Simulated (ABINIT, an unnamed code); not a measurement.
# Ruthenium (P6_3/mmc): phonons and their coupling to the electrons, part 3 of 6

How strong is the electron-phonon coupling in Ruthenium (P6_3/mmc)?

ABINIT 10.8.3; DFT LDA, scalar-relativistic, plane waves, PseudoDojo norm-conserving pseudopotentials.

So far. Step 4 (Self-consistent run for the response): The cell stands at -0.33 GPa: the relaxation ran with a smoothed and higher cutoff, and the difference is a stress of the finite basis. Step 5 (Zone-centre response): The acoustic modes at Γ come out as far as 3.9 cm⁻¹ from zero, where they should vanish, a small numerical error. The relaxed cell has a = 2.675, c = 4.234 Å (conventional setting).

### Step 7. Dispersion

anaddb transforms the dynamical matrices to force constants and back along the path; points of the mesh come back as solved, but for the sum rule and, in polar crystals, the LO-TO term at Γ; the rest is interpolation.

File anaddb.abi:

```
ddb_filepath "all_DDB"
output_file "anaddb.abo"
outdata_prefix "anaddb"
ifcflag 1
ngqpt 3 3 2
nqshft 1
q1shft 0.0 0.0 0.0
asr 1
chneut 0
dipdip 0
dipquad 0
quadquad 0
enunit 0
eivec 0
nph1l 93
qph1l 
    0.0 0.0 0.0 1.0
    0.05 0.0 0.0 1.0
    0.1 0.0 0.0 1.0
    0.15 0.0 0.0 1.0
    0.2 0.0 0.0 1.0
    0.25 0.0 0.0 1.0
    0.3 0.0 0.0 1.0
    0.35 0.0 0.0 1.0
    0.4 0.0 0.0 1.0
    0.45 0.0 0.0 1.0
    0.5 0.0 0.0 1.0
    0.48333333 0.03333333 0.0 1.0
    0.46666667 0.06666667 0.0 1.0
    0.45 0.1 0.0 1.0
    0.43333333 0.13333333 0.0 1.0
    0.41666667 0.16666667 0.0 1.0
    0.4 0.2 0.0 1.0
    0.38333333 0.23333333 0.0 1.0
    0.36666667 0.26666667 0.0 1.0
    0.35 0.3 0.0 1.0
    0.33333333 0.33333333 0.0 1.0
    0.3 0.3 0.0 1.0
    0.26666667 0.26666667 0.0 1.0
    0.23333333 0.23333333 0.0 1.0
    0.2 0.2 0.0 1.0
    0.16666667 0.16666667 0.0 1.0
    0.13333333 0.13333333 0.0 1.0
    0.1 0.1 0.0 1.0
    0.06666667 0.06666667 0.0 1.0
    0.03333333 0.03333333 0.0 1.0
    0.0 0.0 0.0 1.0
    0.0 0.0 0.05 1.0
    0.0 0.0 0.1 1.0
    0.0 0.0 0.15 1.0
    0.0 0.0 0.2 1.0
    0.0 0.0 0.25 1.0
    0.0 0.0 0.3 1.0
    0.0 0.0 0.35 1.0
    0.0 0.0 0.4 1.0
    0.0 0.0 0.45 1.0
    0.0 0.0 0.5 1.0
    0.05 0.0 0.5 1.0
    0.1 0.0 0.5 1.0
    0.15 0.0 0.5 1.0
    0.2 0.0 0.5 1.0
    0.25 0.0 0.5 1.0
    0.3 0.0 0.5 1.0
    0.35 0.0 0.5 1.0
    0.4 0.0 0.5 1.0
    0.45 0.0 0.5 1.0
    0.5 0.0 0.5 1.0
    0.48333333 0.03333333 0.5 1.0
    0.46666667 0.06666667 0.5 1.0
    0.45 0.1 0.5 1.0
    0.43333333 0.13333333 0.5 1.0
    0.41666667 0.16666667 0.5 1.0
    0.4 0.2 0.5 1.0
    0.38333333 0.23333333 0.5 1.0
    0.36666667 0.26666667 0.5 1.0
    0.35 0.3 0.5 1.0
    0.33333333 0.33333333 0.5 1.0
    0.3 0.3 0.5 1.0
    0.26666667 0.26666667 0.5 1.0
    0.23333333 0.23333333 0.5 1.0
    0.2 0.2 0.5 1.0
    0.16666667 0.16666667 0.5 1.0
    0.13333333 0.13333333 0.5 1.0
    0.1 0.1 0.5 1.0
    0.06666667 0.06666667 0.5 1.0
    0.03333333 0.03333333 0.5 1.0
    0.0 0.0 0.5 1.0
    0.5 0.0 0.5 1.0
    0.5 0.0 0.45 1.0
    0.5 0.0 0.4 1.0
    0.5 0.0 0.35 1.0
    0.5 0.0 0.3 1.0
    0.5 0.0 0.25 1.0
    0.5 0.0 0.2 1.0
    0.5 0.0 0.15 1.0
    0.5 0.0 0.1 1.0
    0.5 0.0 0.05 1.0
    0.5 0.0 0.0 1.0
    0.33333333 0.33333333 0.5 1.0
    0.33333333 0.33333333 0.45 1.0
    0.33333333 0.33333333 0.4 1.0
    0.33333333 0.33333333 0.35 1.0
    0.33333333 0.33333333 0.3 1.0
    0.33333333 0.33333333 0.25 1.0
    0.33333333 0.33333333 0.2 1.0
    0.33333333 0.33333333 0.15 1.0
    0.33333333 0.33333333 0.1 1.0
    0.33333333 0.33333333 0.05 1.0
    0.33333333 0.33333333 0.0 1.0
```

File mrgddb.in:

```
all_DDB
merged
6
dfpt_gammao_DDB
dfpt_qo_DS1_DDB
dfpt_qo_DS2_DDB
dfpt_qo_DS3_DDB
dfpt_qo_DS4_DDB
dfpt_qo_DS5_DDB
```

Command:

```console
$ mrgddb < mrgddb.in > mrgddb.log
$ OMP_NUM_THREADS=1 anaddb anaddb.abi > anaddb.log
```

Numbers of over 12 decimals in the logs are rounded to 6 here.

anaddb.abo, the main output file:

```text
[banners, grids, parts of the stress and lines that vanish by symmetry left out]
-outvars_anaddb: echo values of input variables ----------------------

 Flags :
[...]
Phonon wavevector (reduced coordinates) :  0.00000  0.00000  0.00000
 Phonon energies in Hartree :
[...]
Phonon frequencies in cm-1    :
-  0.000000E+00  0.000000E+00  0.000000E+00  2.022488E+02  2.022488E+02
-  2.762872E+02
[...]
Phonon wavevector (reduced coordinates) :  0.05000  0.00000  0.00000
 Phonon energies in Hartree :
[...]
Phonon frequencies in cm-1    :
-  2.580241E+01  2.968501E+01  4.283864E+01  2.031553E+02  2.039192E+02
-  2.744957E+02
[...]
Phonon wavevector (reduced coordinates) :  0.10000  0.00000  0.00000
 Phonon energies in Hartree :
[...]
Phonon frequencies in cm-1    :
-  5.097250E+01  5.841248E+01  8.447181E+01  2.057628E+02  2.087523E+02
-  2.692781E+02
[...]
Phonon wavevector (reduced coordinates) :  0.15000  0.00000  0.00000
 Phonon energies in Hartree :
[...]
Phonon frequencies in cm-1    :
-  7.487767E+01  8.529696E+01  1.237471E+02  2.097628E+02  2.162444E+02
-  2.610939E+02
[...]
Phonon wavevector (reduced coordinates) :  0.20000  0.00000  0.00000
 Phonon energies in Hartree :
[...]
Phonon frequencies in cm-1    :
-  9.689349E+01  1.095924E+02  1.596134E+02  2.147184E+02  2.256445E+02
-  2.506669E+02
[...]
Phonon wavevector (reduced coordinates) :  0.25000  0.00000  0.00000
 Phonon energies in Hartree :
[...]
Phonon frequencies in cm-1    :
-  1.164272E+02  1.307504E+02  1.911580E+02  2.201384E+02  2.360528E+02
-  2.389189E+02
  Phonon wavevector (reduced coordinates) :  0.30000  0.00000  0.00000
 Phonon energies in Hartree :
[...]
Phonon frequencies in cm-1    :
-  1.329577E+02  1.484669E+02  2.176245E+02  2.255267E+02  2.268679E+02
-  2.465203E+02
  Phonon wavevector (reduced coordinates) :  0.35000  0.00000  0.00000
 Phonon energies in Hartree :
[...]
Phonon frequencies in cm-1    :
-  1.460819E+02  1.627210E+02  2.154811E+02  2.304027E+02  2.384013E+02
-  2.561532E+02
  Phonon wavevector (reduced coordinates) :  0.40000  0.00000  0.00000
 Phonon energies in Hartree :
[...]
Phonon frequencies in cm-1    :
-  1.555468E+02  1.738171E+02  2.054768E+02  2.343098E+02  2.530032E+02
-  2.641988E+02
  Phonon wavevector (reduced coordinates) :  0.45000  0.00000  0.00000
 Phonon energies in Hartree :
[...]
Phonon frequencies in cm-1    :
-  1.612400E+02  1.824392E+02  1.970854E+02  2.368464E+02  2.613006E+02
-  2.698673E+02
  Phonon wavevector (reduced coordinates) :  0.50000  0.00000  0.00000
 Phonon energies in Hartree :
[...]
Phonon frequencies in cm-1    :
-  1.631374E+02  1.890487E+02  1.904778E+02  2.377268E+02  2.639059E+02
-  2.719811E+02
  Phonon wavevector (reduced coordinates) :  0.48333  0.03333  0.00000
 Phonon energies in Hartree :
[...]
Phonon frequencies in cm-1    :
-  1.640268E+02  1.889551E+02  1.904209E+02  2.372712E+02  2.633569E+02
-  2.721872E+02
  Phonon wavevector (reduced coordinates) :  0.46667  0.06667  0.00000
 Phonon energies in Hartree :
[...]
Phonon frequencies in cm-1    :
-  1.666408E+02  1.886828E+02  1.902556E+02  2.359773E+02  2.617281E+02
-  2.727602E+02
  Phonon wavevector (reduced coordinates) :  0.45000  0.10000  0.00000
 Phonon energies in Hartree :
[...]
Phonon frequencies in cm-1    :
-  1.708249E+02  1.882566E+02  1.899961E+02  2.340348E+02  2.590732E+02
-  2.735908E+02
[...]
Phonon wavevector (reduced coordinates) :  0.10000  0.00000  0.50000
 Phonon energies in Hartree :
[...]
Phonon frequencies in cm-1    :
-  1.458564E+02  1.458564E+02  1.506092E+02  1.506092E+02  2.296109E+02
-  2.296109E+02
  Phonon wavevector (reduced coordinates) :  0.15000  0.00000  0.50000
 Phonon energies in Hartree :
[...]
Phonon frequencies in cm-1    :
-  1.505215E+02  1.505215E+02  1.597137E+02  1.597137E+02  2.383571E+02
-  2.383571E+02
  Phonon wavevector (reduced coordinates) :  0.20000  0.00000  0.50000
 Phonon energies in Hartree :
[...]
Phonon frequencies in cm-1    :
-  1.568565E+02  1.568565E+02  1.704951E+02  1.704951E+02  2.485286E+02
-  2.485286E+02
  Phonon wavevector (reduced coordinates) :  0.25000  0.00000  0.50000
 Phonon energies in Hartree :
[...]
Phonon frequencies in cm-1    :
-  1.641483E+02  1.641483E+02  1.817003E+02  1.817003E+02  2.589866E+02
-  2.589866E+02
  Phonon wavevector (reduced coordinates) :  0.30000  0.00000  0.50000
 Phonon energies in Hartree :
[...]
Phonon frequencies in cm-1    :
-  1.714889E+02  1.714889E+02  1.922535E+02  1.922535E+02  2.688095E+02
-  2.688095E+02
  Phonon wavevector (reduced coordinates) :  0.35000  0.00000  0.50000
 Phonon energies in Hartree :
[...]
Phonon frequencies in cm-1    :
-  1.780274E+02  1.780274E+02  2.012996E+02  2.012996E+02  2.772596E+02
-  2.772596E+02
[...]
Phonon wavevector (reduced coordinates) :  0.33333  0.33333  0.05000
 Phonon energies in Hartree :
[...]
Phonon frequencies in cm-1    :
-  1.867691E+02  1.867691E+02  2.210531E+02  2.210531E+02  2.225179E+02
-  2.784602E+02
  Phonon wavevector (reduced coordinates) :  0.33333  0.33333  0.00000
 Phonon energies in Hartree :
[...]
Phonon frequencies in cm-1    :
-  1.865609E+02  1.865609E+02  2.204816E+02  2.204816E+02  2.221283E+02
-  2.787762E+02
-
```

Numbers from this step:

- lowest frequency on the path: 0 cm⁻¹

Anaddb. Phonon branches along the path, in cm⁻¹:

```
    point  branch 1  branch 2  branch 3  branch 4  branch 5  branch 6
        Γ         0         0         0       202       202       276
  halfway       116       131       191       220       236       239
        M       163       189       190       238       264       272
  halfway       183       187       189       229       251       276
        K       187       187       220       220       222       279
  halfway       146       146       205       230       238       243
        Γ         0         0         0       202       202       276
  halfway        77        77       129       187       187       266
        A       142       142       142       142       221       221
  halfway       164       164       182       182       259       259
        L       187       187       214       214       289       289
  halfway       188       188       224       224       277       277
        H       188       188       248       248       252       252
  halfway       170       170       202       202       266       266
        A       142       142       142       142       221       221
jump to L       187       187       214       214       289       289
  halfway       182       187       189       233       276       281
        M       163       189       190       238       264       272
jump to H       188       188       248       248       252       252
  halfway       189       189       231       234       234       271
        K       187       187       220       220       222       279
```

The phonon branches as a text plot (rows in cm⁻¹):

```
    283 |           ***                 *****            **     *
    271 |**     ****   **   *****      *     *   ***      *** **
    259 |  *  *****      * *     *    *       * *   *       **
    247 |   ** *   *   ****                    *     *       *
    235 |     ***** * *   *       * **        * **    *   *** *
    223 |   **     ****** **       *        **         ***     **
    211 | *** **    * *  *  **    *      ***      *
    199 |*             **    ***        *          *     *
    187 |       *******   *     *     ** *********  *    ********
    175 |      *  *    **        *     **         ** *     *
    163 |   * * **       *           **             ***     *
    151 |    ***           *      * **                **
    139 |    *                     *                    *
    127 |  *              *     * *
    114 |   *
    102 |   *              **    *
     90 | **
     78 |  *                    *
     66 |                   *
     54 | *                  * *
     42 |*
     30 |*                   * *
     18 |
      6 |                     *
         Γ      M    K        Γ   A       L    H       A|L M|H  K
```

All branches are real along the path.

### Step 8. Density of states

Sums over the zone need many more wavevectors than were solved, so the interpolation is sampled on a dense mesh.

File anaddb.abi:

```
ddb_filepath "all_DDB"
output_file "anaddb.abo"
outdata_prefix "anaddb"
ifcflag 1
ngqpt 3 3 2
nqshft 1
q1shft 0.0 0.0 0.0
asr 1
chneut 0
dipdip 0
dipquad 0
quadquad 0
prtdos 2
ng2qpt 19 19 11
dosdeltae 4.5563e-06
ntemper 11
temperinc 100.0
tempermin 0.0
```

Command:

```console
$ OMP_NUM_THREADS=1 anaddb anaddb.abi > anaddb.log
```

anaddb.abo, the main output file:

```text
-outvars_anaddb: echo values of input variables ----------------------

 Flags :
     ifcflag         1
 Miscellaneous information :
         asr         1
      chneut         0
 Interatomic Force Constants Inputs :
      dipdip         0
     dipquad         0
    quadquad         0
      ifcana         0
      ifcout         0
 Description of grid 1 :
        brav         1
       ngqpt         3         3         2
      nqshft         1
      q1shft
                     0.00000000E+00  0.00000000E+00  0.00000000E+00
 Phonon DOS information :
   dosdeltae  4.55630000E-06
    dossmear  4.55633525E-06
 Description of grid 2 (Fourier interp. or BZ sampling):
      ng2qpt        19        19        11
      ngrids         4
      q2shft         0.00000000E+00  0.00000000E+00  0.00000000E+00

================================================================================

 read the DDB information and perform some checks

  ==== Info on the Cryst% object ====
 Real(R)+Recip(G) space primitive vectors, cartesian coordinates (Bohr,Bohr^-1):
 R(1)=  5.0548305  0.0000000  0.0000000  G(1)=  0.1978306  0.1142175  0.0000000
 R(2)= -2.5274152  4.3776116  0.0000000  G(2)=  0.0000000  0.2284351  0.0000000
 R(3)=  0.0000000  0.0000000  8.0005314  G(3)=  0.0000000  0.0000000  0.1249917
 Unit cell volume ucvol=  1.7703643E+02 bohr^3
 Angles (23,13,12)=  9.00000000E+01  9.00000000E+01  1.20000000E+02 degrees
 Time-reversal symmetry is present
 Reduced atomic positions [iatom, xred, symbol]:
    1)    0.3333333  0.6666667  0.2500000  Ru
    2)    0.6666667  0.3333333  0.7500000  Ru

 DDB file with 6 blocks has been read.

================================================================================

 Calculation of the interatomic forces

       Homogeneous q point set in the B.Z.
 Grid q points  :       18
  1)   0.00000000E+00  0.00000000E+00  0.00000000E+00
  2)   3.33333333E-01  0.00000000E+00  0.00000000E+00
  3)  -3.33333333E-01  0.00000000E+00  0.00000000E+00
  4)   0.00000000E+00  3.33333333E-01  0.00000000E+00
  5)   3.33333333E-01  3.33333333E-01  0.00000000E+00
  6)  -3.33333333E-01  3.33333333E-01  0.00000000E+00
  7)   0.00000000E+00 -3.33333333E-01  0.00000000E+00
  8)   3.33333333E-01 -3.33333333E-01  0.00000000E+00
  9)  -3.33333333E-01 -3.33333333E-01  0.00000000E+00
 10)   0.00000000E+00  0.00000000E+00  5.00000000E-01
 11)   3.33333333E-01  0.00000000E+00  5.00000000E-01
 12)  -3.33333333E-01  0.00000000E+00  5.00000000E-01
 13)   0.00000000E+00  3.33333333E-01  5.00000000E-01
 14)   3.33333333E-01  3.33333333E-01  5.00000000E-01
 15)  -3.33333333E-01  3.33333333E-01  5.00000000E-01
 16)   0.00000000E+00 -3.33333333E-01  5.00000000E-01
 17)   3.33333333E-01 -3.33333333E-01  5.00000000E-01
 18)  -3.33333333E-01 -3.33333333E-01  5.00000000E-01

 The interatomic forces have been obtained

================================================================================

 Calculation of phonon density of states

 Average speed of sound partial sums:     0.2026164168E-02 (at units)
-                                   =           4.4326 [km/s]

 Debye frequency from partial sums:     0.1406492454E-02 (Ha)
-                                 =     0.9254275783E+01 (THz)
-Debye temperature from partial sums:     0.4441351895E+03 (K)

 Average speed of sound:     0.2032537899E-02 (at units)
-                      =           4.4466 [km/s]

 Debye frequency from DOS:     0.1410916876E-02 (Ha)
-                        =     0.9283387080E+01 (THz)
-Debye temperature from DOS:     0.4455323114E+03 (K)

-
```

This step gave:

```
share of modes beyond 3i cm⁻¹ on the dense interpolated mesh : 0
zero-point energy per atom                                   : 38.96 meV
heat capacity at 300 K                                       : 22.87 J/(mol atoms K)
vibrational entropy at 300 K                                 : 26.64 J/(mol atoms K)
```

The phonon density of states has structure finer than the step of the table below, so its rows give means over 10 cm⁻¹, whole bins alone (the curve runs from -30 to 308 cm⁻¹). Peaks (cm⁻¹: height): 188.0: 0.105, 232.0: 0.0557, 274.0: 0.0682.

Tetrahedra. Table of phonon density of states by wavenumber; means over each step:

```
wavenumber (cm⁻¹)  phonon density of states (1/cm⁻¹/cell)
                0                                  5.0e-7
               10                                  2.2e-5
               20                                  7.8e-5
               30                                  2.4e-4
               40                                  4.8e-4
               50                                  7.8e-4
               60                                 0.00121
               70                                 0.00174
               80                                 0.00235
               90                                 0.00315
              100                                 0.00409
              110                                 0.00534
              120                                 0.00685
              130                                 0.00905
              140                                  0.0118
              150                                  0.0151
              160                                  0.0219
              170                                  0.0324
              180                                  0.0514
              190                                  0.0751
              200                                  0.0442
              210                                  0.0386
              220                                  0.0398
              230                                  0.0506
              240                                  0.0189
              250                                  0.0253
              260                                  0.0441
              270                                  0.0559
              280                                  0.0344
              290                                 0.00410
              300                                       0
```

Harmonic thermodynamic functions per atom, summed over the density of states scaled to three modes an atom; melting is ignored. Thermodynamic functions:

```
T (K)  F_vib (meV/atom)  S (J/mol-atom/K)  C_V (J/mol-atom/K)
    0             38.96                 0                   0
   50             38.86             0.874               3.034
  100             37.22             5.987               12.47
  200             24.69             17.77                20.6
  300              1.44             26.64               22.87
  400            -29.79             33.35               23.75
  500            -67.23              38.7               24.17
  600            -109.7             43.13                24.4
  700            -156.4              46.9               24.54
  800            -206.8             50.19               24.64
  900            -260.3             53.09                24.7
 1000            -316.7              55.7               24.75
```

At 300 K the heat capacity has reached 92 % of the Dulong-Petit value.

### Step 9. Levels on a dense mesh

The coupling is a sum over pairs of states at the Fermi level and needs a much denser mesh than the density does.

File nscf.abi:

```
# bands on a dense mesh
iscf -2
getden_filepath "gso_DEN"
tolwfr 1.0d-16
nbdbuf 2
prtwf 1

# basis, mesh and filling
ecut 40.0
ngkpt 24 24 12
nshiftk 1
shiftk 0.0 0.0 0.0
istwfk *1
occopt 7
tsmear 0.01
nband 24
nstep 100
diemac 1000000.0
prtebands 0
prtgsr 0

# cell and atoms
acell 3*1.0 Angstrom
rprim 
    2.67490109 0.0 0.0
    -1.337450545 2.316532296 0.0
    0.0 0.0 4.233698877
ntypat 1
znucl 44
natom 2
typat 1 1
xred 
    1/3 2/3 0.25
    2/3 1/3 0.75
pp_dirpath "./pseudo"
pseudos "Ru.upf"
```

Command:

```console
$ OMP_NUM_THREADS=1 mpirun -n 16 abinit nscf.abi > nscf.log
```

nscf.abo, the main output file:

```text
[banners, grids, parts of the stress and lines that vanish by symmetry left out]
- input  file    -> nscf.abi
- output file    -> nscf.abo
- root for input  files -> nscfi
[...]
Symmetries : space group P6_3/m m c (#194); Bravais hP (primitive hexag.)
[...]
mpw =        2164          nfft =       43200          nkpt =         427
[...]
== DATASET  1 ==================================================================
[...]
cutoff_energies: {ecut:  40.0, pawecutdg:  -1.0, }
[...]
-outvars: echo values of variables after computation
            acell      1.8897261259E+00  1.8897261259E+00  1.8897261259E+00 Bohr
================================================================================
```

[end of part 3 of 6]

[Host names and launcher messages were left out of these logs when they were recorded.]

[Logs are printed without paths, hosts, clocks, repeated set-up lines and the standing remarks that a program may print on its own settings, such as how far it seeks lower states.]

[Hosts, paths, dates, database ids (printed as entryN), source tags and the programs' standing remarks are cut or masked in the printed files.]
